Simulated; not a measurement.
# Anharmonic phonons and stability of Be2C (Fm-3m), part 3 of 3

Wanted: self-consistent phonon frequencies, thermal pressure and a stability verdict for Be2C.

DFT PBE, scalar-relativistic, plane waves, PAW.

So far. Step 2 (Probe on a coarse mesh): The start is under -0.23 GPa at this level and looks like an insulator or semiconductor on this mesh. Step 4 (Relaxing to small residual forces and stress): The residual pressure is -0.0037 GPa, small enough for phonons. The relaxed cell has a = 4.328 Å (conventional setting).

The database entry behind the starting cell differs from later determinations by our own check (0.1 to 0.3 % short, probably kX units), so it need not match the best structure at ambient conditions.

### 5. Sampling the crystal at temperature (continued)

1200 K; each column in its own order of rank; one wavevector of each set of like ones; translations left out; no LO-TO term. Modes at 1200K, by row:

| q1 | q2 | q3 | rank | harmonic (cm⁻¹) | gaussian (cm⁻¹) | gaussian error (cm⁻¹) | hessian (cm⁻¹) | hessian error (cm⁻¹) | path integral (cm⁻¹) | path integral error (cm⁻¹) |
| --- | --- | --- | --- | --- | --- | --- | --- | --- | --- | --- |
| 0 | 0 | 0 | 1 | 631.2 | 671.4 | 0.6 | 615.8 | 2.4 | 610.5 | 2.6 |
| 0 | 0 | 0 | 2 | 631.2 | 671.4 | 0.6 | 615.8 | 2.4 | 610.5 | 2.6 |
| 0 | 0 | 0 | 3 | 631.2 | 671.4 | 0.6 | 615.8 | 2.4 | 610.5 | 2.6 |
| 0 | 0 | 0 | 4 | 696.4 | 716.3 | 1.5 | 683.5 | 1.9 | 679.5 | 2.7 |
| 0 | 0 | 0 | 5 | 696.4 | 716.3 | 1.5 | 683.5 | 1.9 | 679.5 | 2.7 |
| 0 | 0 | 0 | 6 | 696.4 | 716.3 | 1.5 | 683.5 | 1.9 | 679.5 | 2.7 |
| 0 | 0 | 0.3333 | 1 | 360.6 | 359.2 | 0.1 | 350.5 | 0.1 | 349.1 | 0.5 |
| 0 | 0 | 0.3333 | 2 | 360.6 | 359.2 | 0.1 | 350.5 | 0.1 | 349.1 | 0.5 |
| 0 | 0 | 0.3333 | 3 | 539.1 | 564 | 0.2 | 534.9 | 0.4 | 532.3 | 1.2 |
| 0 | 0 | 0.3333 | 4 | 625 | 642.3 | 0.4 | 610.8 | 0.9 | 606.9 | 1.3 |
| 0 | 0 | 0.3333 | 5 | 625 | 642.3 | 0.4 | 610.8 | 0.9 | 606.9 | 1.3 |
| 0 | 0 | 0.3333 | 6 | 657.1 | 697.5 | 0.6 | 643.1 | 0.8 | 636.7 | 1.7 |
| 0 | 0 | 0.3333 | 7 | 657.1 | 697.5 | 0.6 | 643.1 | 0.8 | 636.7 | 1.7 |
| 0 | 0 | 0.3333 | 8 | 705.9 | 705.6 | 0.3 | 687.3 | 0.8 | 684.5 | 1.3 |
| 0 | 0 | 0.3333 | 9 | 887.7 | 901.9 | 0.6 | 866.5 | 2.8 | 861.1 | 2.1 |
| 0 | 0.3333 | 0.3333 | 1 | 346.5 | 359.7 | 0.4 | 330.6 | 0.5 | 328.4 | 1.6 |
| 0 | 0.3333 | 0.3333 | 2 | 346.5 | 359.7 | 0.4 | 330.6 | 0.5 | 328.4 | 1.6 |
| 0 | 0.3333 | 0.3333 | 3 | 501.9 | 516.1 | 0.3 | 477.4 | 0.4 | 473 | 1.6 |
| 0 | 0.3333 | 0.3333 | 4 | 626.3 | 637.2 | 0.5 | 611.2 | 0.7 | 609.1 | 1.1 |
| 0 | 0.3333 | 0.3333 | 5 | 626.3 | 637.2 | 0.5 | 611.2 | 0.7 | 609.1 | 1.1 |
| 0 | 0.3333 | 0.3333 | 6 | 660.7 | 669.5 | 0.8 | 650.5 | 1.3 | 648.7 | 1.3 |
| 0 | 0.3333 | 0.3333 | 7 | 709.5 | 745.9 | 0.4 | 702.6 | 0.8 | 697.4 | 1.2 |
| 0 | 0.3333 | 0.3333 | 8 | 709.5 | 745.9 | 0.4 | 702.6 | 0.8 | 697.4 | 1.2 |
| 0 | 0.3333 | 0.3333 | 9 | 956.4 | 967.2 | 0.9 | 937.6 | 1 | 934.6 | 2.3 |
| 0 | 0.3333 | 0.6667 | 1 | 402.1 | 414.3 | 0.3 | 374.7 | 0.6 | 368.8 | 1.8 |
| 0 | 0.3333 | 0.6667 | 2 | 467.9 | 488.8 | 0.6 | 449.3 | 1 | 445.1 | 1.4 |
| 0 | 0.3333 | 0.6667 | 3 | 528.4 | 540.3 | 0.3 | 508.4 | 0.8 | 502.1 | 1.4 |
| 0 | 0.3333 | 0.6667 | 4 | 553.7 | 551.3 | 0.4 | 539.4 | 0.5 | 537.7 | 0.6 |
| 0 | 0.3333 | 0.6667 | 5 | 677.1 | 712.6 | 0.5 | 674.8 | 0.7 | 671.5 | 1.8 |
| 0 | 0.3333 | 0.6667 | 6 | 700.6 | 738.9 | 0.8 | 692.9 | 0.9 | 688.6 | 2 |
| 0 | 0.3333 | 0.6667 | 7 | 727.4 | 739.7 | 0.7 | 714.8 | 0.5 | 711.6 | 1.3 |
| 0 | 0.3333 | 0.6667 | 8 | 745.3 | 746 | 0.4 | 725.3 | 0.9 | 722.4 | 1.1 |
| 0 | 0.3333 | 0.6667 | 9 | 852.9 | 872.9 | 0.4 | 843.3 | 0.5 | 839.4 | 1.6 |

By temperature, by row:

| T (K) | verdict | pressure (GPa) | error (GPa) | vibrational free energy (eV/cell) | entropy (J/mol-cell/K) | free energy beyond the Gaussian (eV/cell) | mean-square displacement of the first Be, sum over three axes, rings (Å²) | rings doubtful |
| --- | --- | --- | --- | --- | --- | --- | --- | --- |
| 50 | stable | 3.373 | 0.0065 | 0.3418 | 0.004 | -7.27e-4 | 0.00995 | false |
| 200 | stable | 3.484 | 0.0063 | 0.3386 | 6.865 | -9.04e-4 | 0.01063 | false |
| 400 | stable | 4.245 | 0.0074 | 0.3003 | 30.8 | -0.00214 | 0.01409 | false |
| 1200 | stable | 9.338 | 0.029 | -0.2725 | 98.55 | -0.018 | 0.03645 | false |

Table of lowest frequency on the supercell's wavevectors (translations apart) by temperature:

| temperature (K) | harmonic (cm⁻¹) | gaussian (cm⁻¹) | hessian (cm⁻¹) | path integral (cm⁻¹) |
| --- | --- | --- | --- | --- |
| 50 | 346 | 351 | 346 | 345 |
| 200 | 346 | 352 | 345 | 344 |
| 400 | 346 | 353 | 342 | 341 |
| 1200 | 346 | 359 | 331 | 328 |

Free-energy Hessian at 1200 K, interpolated by phonopy, no LO-TO term. Phonon branches along the path, in cm⁻¹:

| point | branch 1 | branch 2 | branch 3 | branch 4 | branch 5 | branch 6 | branch 7 | branch 8 | branch 9 |
| --- | --- | --- | --- | --- | --- | --- | --- | --- | --- |
| Γ | 0 | 0 | 0 | 616 | 616 | 616 | 684 | 684 | 684 |
| halfway | 276 | 276 | 515 | 560 | 609 | 609 | 710 | 710 | 873 |
| X | 364 | 364 | 369 | 612 | 612 | 690 | 690 | 801 | 951 |
| halfway | 339 | 403 | 428 | 613 | 626 | 664 | 726 | 772 | 911 |
| W | 330 | 419 | 550 | 550 | 614 | 706 | 706 | 803 | 829 |
| halfway | 346 | 418 | 493 | 581 | 630 | 682 | 736 | 758 | 862 |
| K | 368 | 415 | 462 | 571 | 679 | 693 | 694 | 747 | 879 |
| halfway | 296 | 356 | 501 | 587 | 598 | 665 | 688 | 694 | 837 |
| Γ | 0 | 0 | 0 | 616 | 616 | 616 | 684 | 684 | 684 |
| halfway | 278 | 278 | 427 | 620 | 620 | 660 | 660 | 665 | 827 |
| L | 421 | 421 | 590 | 590 | 601 | 624 | 624 | 798 | 830 |
| halfway | 421 | 438 | 521 | 549 | 624 | 675 | 691 | 789 | 813 |
| U | 368 | 415 | 462 | 571 | 679 | 693 | 694 | 747 | 879 |
| halfway | 346 | 418 | 493 | 581 | 630 | 682 | 736 | 758 | 862 |
| W | 330 | 419 | 550 | 550 | 614 | 706 | 706 | 803 | 829 |
| halfway | 410 | 436 | 513 | 581 | 611 | 643 | 735 | 784 | 809 |
| L | 421 | 421 | 590 | 590 | 601 | 624 | 624 | 798 | 830 |
| halfway | 421 | 438 | 521 | 549 | 624 | 675 | 691 | 789 | 813 |
| K | 368 | 415 | 462 | 571 | 679 | 693 | 694 | 747 | 879 |
| jump to U | 368 | 415 | 462 | 571 | 679 | 693 | 694 | 747 | 879 |
| halfway | 357 | 378 | 404 | 602 | 632 | 691 | 691 | 786 | 930 |
| X | 364 | 364 | 369 | 612 | 612 | 690 | 690 | 801 | 951 |

The phonon branches as a text plot (rows in cm⁻¹):

```
    935 |     ******                                           **
    895 |           *   **                     *              *
    855 |    *       * *  * **         ***    * **          **
    815 |   *    **   *    *  **      *   ****    **********    *
    775 |       *  *** *             *   *  **   *  **     *  **
    736 |           ** ******   *   *         ****  **      **
    696 |*********** ****************  **   ********  *   *******
    656 | **       **   * *******   ****   ***  *   ****  *** *
    616 |***************     ****************    ***********   **
    577 |    *       ***** ***          ****  ****  ******   **
    537 |            **   * *              ***   **** *   ***
    497 |    **        *  ** *         *     ** *    *      **
    457 |           *   ***                 ** *           *
    418 |   *  *   *******  *         *  ***********************
    378 |       ****    ****  **        *     **    *       *****
    338 |     **   *****    **       * *        ****           *
    298 |                    *
    259 |  * *                ***     *
    219 |   *                 **    **
    179 |                       *
    139 | **                     *  *
    100 |                        * *
     60 | *                        *
     20 |*                        *
         Γ       X    W  K        Γ      L     U  W     L   K|U X
```

The lowest frequency on the supercell's wavevectors (translations apart) is 346 cm⁻¹ at 200 K (harmonic); 352 cm⁻¹ at 200 K (gaussian); 345 cm⁻¹ at 200 K (hessian). The highest branch reaches 954 cm⁻¹ on this path, between Γ and X.

### 6. Outcome

| Item | Value |
| --- | --- |
| 50 K | stable; softest mode 346 cm⁻¹ (harmonic 346); pressure 3.37 GPa |
| 200 K | stable; softest mode 345 cm⁻¹ (harmonic 346); pressure 3.48 GPa |
| 400 K | stable; softest mode 342 cm⁻¹ (harmonic 346); pressure 4.25 GPa |
| 1200 K | stable; softest mode 331 cm⁻¹ (harmonic 346); pressure 9.34 GPa |

At fixed cell Be2C is judged stable at 50 K, stable at 200 K, stable at 400 K and stable at 1200 K. The crystal is harmonically stable on these wavevectors; at fixed cell its lowest frequency is 346 cm⁻¹ in the harmonic picture and 331 cm⁻¹ from the free energy at 1200 K. The free-energy curvature lies below the Gaussian's frequency because the cubic (bubble) term lowers it; of these two only the curvature can turn negative. At 1200 K the largest relative shift among harmonically stable modes above 20 cm⁻¹ that exceeds three times its error is at q = (0, 0.3333, 0.6667): 402 cm⁻¹ becomes 375 ± 0.6 cm⁻¹, matching modes by rank. The pressure column includes -0.042 GPa of the lattice at rest on the supercell's coarser k-mesh; in the Gaussian the ions' motion adds +9.38 GPa at 1200 K, from the supercell's own modes alone. The cell is held fixed, the 81-atom supercell samples only its own wavevectors, and LO–TO splitting and linewidths are not included; the verdicts are statistical.

Wall times in the study that this comes from, which may hold more runs than are used here (PBE, Be2C, cutoff 420 eV), all on 1 × NVIDIA GB200 with 18 threads of Arm Neoverse V2, shared host:

| run | atoms | k-mesh | supercell | runs | wall time |
| --- | --- | --- | --- | --- | --- |
| SCF | 3 | 8×8×8 | – | 1 | 1.3 s |
| cell relaxation | 3 | 12×12×12 | – | 2 | 1.7 to 2.3 s each |
| finite-displacement phonons and self-consistent phonons | 3 in the unit cell | 6×6×6 | 3×3×3 | 1 | 7.1 min |

[Logs are printed without paths, hosts, clocks, repeated set-up lines and the standing remarks that a program may print on its own settings, such as how far it seeks lower states.]

[Hosts, paths, dates, database ids (printed as entryN), source tags and the programs' standing remarks are cut or masked in the printed files.]

[A step with changed settings may run another functional than the one named; its input shows which.]
